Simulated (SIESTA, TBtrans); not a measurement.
# Transport through point contact of two Pt(111) tips, apexes (Pt and Pt) 2.81 Å apart as built, 3 x 3 cell (relaxed at zero bias, lead layers held), part 3 of 3

The experiment to be met: the conductance histogram of clean platinum break junctions at 4.2 K has a large peak at 1.4 to 1.8 G0, from contacts of one atom (Measurement of the conductance of a hydrogen molecule (2002), arXiv cond-mat/0208407). Aim: how much does the transmission of point contact of two Pt(111) tips, apexes (Pt and Pt) 2.81 Å apart as built, 3 x 3 cell (relaxed at zero bias, lead layers held) hang on the level of theory, and what does each level cost? The current runs along the third cell vector; the first and last atoms are layers of the leads.

SIESTA 5.4.2 and TBtrans 5.4.2; PBE, numerical atomic orbitals (SZP), PseudoDojo norm-conserving files converted to PSML; other levels are named step by step (the session's first sound run).

So far, conductance (G₀): step 5 (T(E) at 0 V, case PBE, SZP, periodic) 2.12; step 7 (case basis SZ) 1.99. Also open channels of the lead: step 5 16.2.

### Step 8. The junction at zero bias, case functional LDA

This step: LDA, numerical atomic orbitals (SZP), PseudoDojo norm-conserving files converted to PSML; periodic run of the junction (SIESTA 5.4.2).

Changed here: functional LDA. The functional moves the levels of the channel against the Fermi level. The electrode was run again at this level first.

Input file DEV.fdf:

```
SystemLabel DEV
NumberOfAtoms 71
NumberOfSpecies 1
%block ChemicalSpeciesLabel
  1 78 Pt
%endblock ChemicalSpeciesLabel
LatticeConstant 1.0 Ang
%block LatticeVectors
  8.421642 0.000000 0.000000
  4.210821 7.293356 0.000000
  0.000000 0.000000 25.501598
%endblock LatticeVectors
AtomicCoordinatesFormat Ang
%block AtomicCoordinatesAndAtomicSpecies
  0.000000 0.000000 1.146040 1
  1.403607 2.431119 1.146040 1
  2.807214 4.862237 1.146040 1
  2.807214 0.000000 1.146040 1
  4.210821 2.431119 1.146040 1
  5.614428 4.862237 1.146040 1
  5.614428 0.000000 1.146040 1
  7.018035 2.431119 1.146040 1
  8.421642 4.862237 1.146040 1
  1.403607 0.810373 3.438121 1
  2.807214 3.241491 3.438121 1
  4.210821 5.672610 3.438121 1
  4.210821 0.810373 3.438121 1
  5.614428 3.241491 3.438121 1
  7.018035 5.672610 3.438121 1
  7.018035 0.810373 3.438121 1
  8.421642 3.241491 3.438121 1
  9.825249 5.672610 3.438121 1
  2.807214 1.620746 5.730201 1
  4.210821 4.051864 5.730201 1
  5.614428 6.482983 5.730201 1
  5.614428 1.620746 5.730201 1
  7.018035 4.051864 5.730201 1
  8.421642 6.482983 5.730201 1
  8.421642 1.620746 5.730201 1
  9.825249 4.051864 5.730201 1
  11.228856 6.482983 5.730201 1
  4.258509 2.458651 7.913600 1
  5.612011 4.806151 7.913886 1
  6.968254 2.457068 7.913886 1
  5.614371 3.241458 10.080183 1
  5.617167 3.243073 13.108965 1
  4.267040 2.463577 15.274618 1
  5.612581 4.804809 15.277810 1
  6.967375 2.458232 15.277809 1
  2.807214 1.620746 17.479316 1
  4.210821 4.051864 17.479316 1
  5.614428 6.482983 17.479316 1
  5.614428 1.620746 17.479316 1
  7.018035 4.051864 17.479316 1
  8.421642 6.482983 17.479316 1
  8.421642 1.620746 17.479316 1
  9.825249 4.051864 17.479316 1
  11.228856 6.482983 17.479316 1
  0.000000 0.000000 19.771396 1
  1.403607 2.431119 19.771396 1
  2.807214 4.862237 19.771396 1
  2.807214 0.000000 19.771396 1
  4.210821 2.431119 19.771396 1
  5.614428 4.862237 19.771396 1
  5.614428 0.000000 19.771396 1
  7.018035 2.431119 19.771396 1
  8.421642 4.862237 19.771396 1
  1.403607 0.810373 22.063477 1
  2.807214 3.241491 22.063477 1
  4.210821 5.672610 22.063477 1
  4.210821 0.810373 22.063477 1
  5.614428 3.241491 22.063477 1
  7.018035 5.672610 22.063477 1
  7.018035 0.810373 22.063477 1
  8.421642 3.241491 22.063477 1
  9.825249 5.672610 22.063477 1
  2.807214 1.620746 24.355557 1
  4.210821 4.051864 24.355557 1
  5.614428 6.482983 24.355557 1
  5.614428 1.620746 24.355557 1
  7.018035 4.051864 24.355557 1
  8.421642 6.482983 24.355557 1
  8.421642 1.620746 24.355557 1
  9.825249 4.051864 24.355557 1
  11.228856 6.482983 24.355557 1
%endblock AtomicCoordinatesAndAtomicSpecies
XC.Functional LDA
XC.Authors PW92
PAO.BasisSize SZP
PAO.EnergyShift 0.01 Ry
PAO.SplitNorm 0.15
Mesh.Cutoff 250 Ry
ElectronicTemperature 300 K
Spin non-polarized
MaxSCFIterations 200
SCF.MustConverge true
SCF.DM.Tolerance 0.0001
SCF.H.Tolerance 0.001 eV
SCF.Mixer.Method Pulay
SCF.Mixer.Weight 0.05
SCF.Mixer.History 10
WriteMullikenPop 1
%block kgrid.MonkhorstPack
  3 0 0 0.0
  0 3 0 0.0
  0 0 1 0.0
%endblock kgrid.MonkhorstPack
%block TS.Elecs
  Left
  Right
%endblock TS.Elecs
%block TS.Elec.Left
  HS ELEC.TSHS
  chemical-potential Left
  semi-inf-direction -A3
  electrode-position 1
  bulk false
  Eta 0.0001 eV
  Out-of-core true
  tbt.Out-of-core false
%endblock TS.Elec.Left
%block TS.Elec.Right
  HS ELEC.TSHS
  chemical-potential Right
  semi-inf-direction +A3
  electrode-position end -1
  bulk false
  Eta 0.0001 eV
  Out-of-core true
  tbt.Out-of-core false
%endblock TS.Elec.Right
%block TS.ChemPots
  Left
  Right
%endblock TS.ChemPots
%block TS.ChemPot.Left
  mu V/2
  contour.eq
    begin
      C-Left
      T-Left
    end
%endblock TS.ChemPot.Left
%block TS.Contour.C-Left
  part circle
  from -120.0 eV + V/2 to -10 kT + V/2
  points 40
  method g-legendre
%endblock TS.Contour.C-Left
%block TS.Contour.T-Left
  part tail
  from prev to inf
  points 10
  method g-fermi
%endblock TS.Contour.T-Left
%block TS.ChemPot.Right
  mu -V/2
  contour.eq
    begin
      C-Right
      T-Right
    end
%endblock TS.ChemPot.Right
%block TS.Contour.C-Right
  part circle
  from -120.0 eV - V/2 to -10 kT - V/2
  points 40
  method g-legendre
%endblock TS.Contour.C-Right
%block TS.Contour.T-Right
  part tail
  from prev to inf
  points 10
  method g-fermi
%endblock TS.Contour.T-Right
TS.Elecs.Neglect.Principal true
TS.Contours.Eq.Pole 2.5 eV
%block TS.Contours.nEq
  neq
%endblock TS.Contours.nEq
%block TS.Contour.nEq.neq
  part line
  from -|V|/2 - 5 kT to |V|/2 + 5 kT
  delta 0.02 eV
  method mid-rule
%endblock TS.Contour.nEq.neq
SaveElectrostaticPotential true
DM.UseSaveDM true
SolutionMethod diagon
TS.HS.Save true
```

Command:

```console
> OMP_NUM_THREADS=1 mpirun -n 8 siesta DEV.fdf > lda.scf0.out
```

The program printed:

```text
[...]
initatomlists: Number of atoms, orbitals, and projectors:     71   923  2272
siesta: k-grid: Number of k-points = 5
Attempting to read DM from file... Failed...
InitMesh: MESH = 72 x 72 x 250 = 1296000
[...]
iscf     Eharris(eV)        E_KS(eV)     FreeEng(eV)     dDmax    Ef(eV) dHmax(eV)
[...]
scf:   27  -252360.662012  -252360.662060  -252361.010307  0.000055 -3.307817  0.003034
   scf:   28  -252360.662031  -252360.662046  -252361.010309  0.000027 -3.307765  0.002333
   scf:   29  -252360.661960  -252360.662004  -252361.010312  0.000061 -3.307772  0.001451
   scf:   30  -252360.661965  -252360.661984  -252361.010313  0.000038 -3.307727  0.000574
[...]
SCF Convergence by DM+H criterion
max |DM_out - DM_in|         :     0.0000384217
max |H_out - H_in|      (eV) :     0.0005743803
SCF cycle converged after 30 iterations
siesta:         Total = -252360.661984
siesta:         Fermi =      -3.307727
dhscf: Vacuum level (max, mean) =    1.941202    1.720605 eV
Job completed
```

It took 2.1 min on 8 MPI ranks of Arm Neoverse V1, shared host; peak memory 1.8 GiB.

The largest force on an atom between the electrode layers is 1.0 eV/Å; atoms there that the relaxation held count too.

### Step 9. Transmission at zero bias, case functional LDA

This step: LDA, numerical atomic orbitals (SZP), PseudoDojo norm-conserving files converted to PSML; Hamiltonian of the periodic cell between leads' self-energies (TBtrans 5.4.2).

Input file TBT.fdf:

```
TS.Voltage 0 eV
TBT.HS DEV.TSHS
%block TBT.k
  4 0 0 0.0
  0 4 0 0.0
  0 0 1 0.0
%endblock TBT.k
%block TBT.Contour.line
  from -0.62 eV to 0.62 eV
  delta 0.04 eV
  method mid-rule
%endblock TBT.Contour.line
TBT.T.Bulk true
TBT.DOS.Gf true
TBT.T.Eig 5
TBT.Elecs.Eta 0.0001 eV
%include DEV.fdf
```

Command:

```console
> OMP_NUM_THREADS=1 mpirun -n 8 tbtrans TBT.fdf > lda.tbt0.out
```

The program printed:

```text
[set-up: chosen lines alone; mixer, timer, moment and ruler lines and repeats of a warning are left out throughout]
                           *  WELCOME TO TBtrans  *
reinit: Reading from file TBT.fdf
reinit: System Label: DEV
tbt: Number of transport k-points = 10
tbt: Electronic temperature (reference)             =  300.0000 K
tbt: No applied bias
tbt:           >> Electrodes <<
tbt: >> Left
tbt:   Chemical shift                               =    0.000000 eV
tbt:   Electronic temperature                       =  300.000000 K
[...]
tbt:   Electronic temperature                       =  300.000000 K
tbt:   Electrode self-energy imaginary Eta          =  0.1000E-03 eV
ts:              >> TBtrans contour <<
 Left principal cell is perfect!
 Right principal cell is perfect!
Region (17): [A]-device
  [ 28 -- 44 ]
  [ 1 -- 27 ]
  [ 28 -- 31 ]
  [ 45 -- 71 ]
  [ 33 -- 44 ]
Region (3): [TRI] device region
tbt: [memory] sum of electrode and sparse: 31.198 MB
tbt: Estimated file size of DEV.TBT.nc: 1.111 MB
[...]
Currents (ensure entire Fermi function window):
Left -> Right, V [V] / I [A]:  0.00000     V /  0.00000     A
Left -> Right, V [V] / P [W]:  0.00000     V /  0.00000     W
```

Run time: 3.1 min. Hardware: 8 MPI ranks; peak memory 0.8 GiB.

One spin. The transmission by energy, zero at the Fermi level:

```csv
energy (eV),transmission
-0.600,1.41
-0.560,1.23
-0.520,1.15
-0.480,1.19
-0.440,1.20
-0.400,1.27
-0.360,1.39
-0.320,1.67
-0.280,1.98
-0.240,2.21
-0.200,2.45
-0.160,2.54
-0.120,2.64
-0.080,2.49
-0.040,2.15
0.000,2.02
0.040,2.16
0.080,2.20
0.120,1.64
0.160,1.34
0.200,1.23
0.240,1.13
0.280,1.09
0.320,1.06
0.360,1.04
0.400,1.04
0.440,1.02
0.480,1.01
0.520,1.01
0.560,1.02
0.600,1.01
```

The conductance is 2.13 G0, 0.77 % over that of the case PBE, SZP, periodic. The largest eigenchannels at the Fermi level pass 0.94, 0.62 and 0.45 (means over the transverse mesh).

### Step 10. Levels compared

This step: transmission of one junction over levels of basis, functional and code, with cost (SIESTA post-processed).

The levels are set side by side. They share one geometry, unless a row names other leads, so they differ by the settings that each row names.

Times from shared hosts. Ladder, by row:

```csv
level,program,"T at E_F, sum over listed spins",conductance (G0),r.m.s. of T(E) from the first row,"core-minutes, all zero-bias steps"
"PBE, SZP, periodic",TBtrans,2.007,2.116,0,48.02
basis SZ,TBtrans,1.954,1.985,0.3459,22.87
functional LDA,TBtrans,2.024,2.133,0.04801,45.67
```

1e-10 stands for smaller values and for energies where a level's lead has no channel. The transmission by energy, zero at the Fermi level:

```csv
energy (eV),"PBE, SZP, periodic",basis SZ,functional LDA
-0.600,1.28,1.11,1.41
-0.560,1.19,1.09,1.23
-0.520,1.11,1.07,1.15
-0.480,1.18,1.10,1.19
-0.440,1.16,1.15,1.20
-0.400,1.23,0.989,1.27
-0.360,1.34,1.09,1.39
-0.320,1.61,1.13,1.67
-0.280,1.94,1.19,1.98
-0.240,2.13,1.33,2.21
-0.200,2.32,1.55,2.45
-0.160,2.54,1.90,2.54
-0.120,2.70,2.32,2.64
-0.080,2.51,2.35,2.49
-0.040,2.18,2.18,2.15
0.000,2.01,1.95,2.02
0.040,2.09,1.83,2.16
0.080,2.16,1.89,2.20
0.120,1.67,1.12,1.64
0.160,1.35,0.988,1.34
0.200,1.22,0.952,1.23
0.240,1.12,0.935,1.13
0.280,1.07,0.915,1.09
0.320,1.05,0.889,1.06
0.360,1.03,0.868,1.04
0.400,1.02,0.850,1.04
0.440,1.01,0.838,1.02
0.480,1.00,0.834,1.01
0.520,1.00,0.820,1.01
0.560,1.01,0.807,1.02
0.600,1.01,0.806,1.01
```

### Step 11. Summary of results

| Quantity | Value |
| --- | --- |
| conductance, PBE, SZP, periodic | 2.12 G₀ |
| conductance, basis SZ | 1.99 G₀ |
| conductance, functional LDA | 2.13 G₀ |
| largest force component left on a free atom in the relaxation shown, at its settings | 0.0567 eV/Å |

The conductance is 2.12 G0 by PBE, SZP, periodic and spans 1.99 (basis SZ) to 2.13 G0 (functional LDA) over the 3 levels of the ladder counted here; side tests aren't counted. So the choice hardly matters here. Against the experiment, the case PBE, SZP, periodic gives 2.12 G0, which is higher; 0 of the 3 cases fall between 1.4 and 1.8 G0. A histogram averages over many geometries, of which this is one. Among rungs that give a conductance the cost spans 23 to 48 core-minutes on shared hosts, where costs within about 30 % count as alike and the number of cycles enters too; among the ladder's rungs the cheapest within 10 % of the conductance by PBE, SZP, periodic is basis SZ, a match at the Fermi level that need not hold over the whole curve. The lower face lies in the electrode layer itself, so the junction's own Hamiltonian is kept there and the leads enter by their self-energies alone. In the case basis SZ T(E) doesn't run one way near the Fermi level; it lies from 1.8 to 2.4 within 0.08 eV. The transverse mesh and the energy step were not refined, so the conductance is not shown to be converged. After the relaxation the apexes stand 3.03 Å apart. Spin-orbit coupling is left out. Of the session's 11 records, 2 are not shown: repeated electrode runs and relaxations, cycles of the same form as earlier ones, some side tests of settings, or summaries that rest on unsound runs.

[Logs are printed without paths, hosts, clocks, repeated set-up lines and the standing remarks that a program may print on its own settings, such as how far it seeks lower states.]

[Hosts, paths, dates, database ids (printed as entryN), source tags and the programs' standing remarks are cut or masked in the printed files.]

[The hand estimate by Mott's formula is printed only where it lies within 25 % of the full integral.]
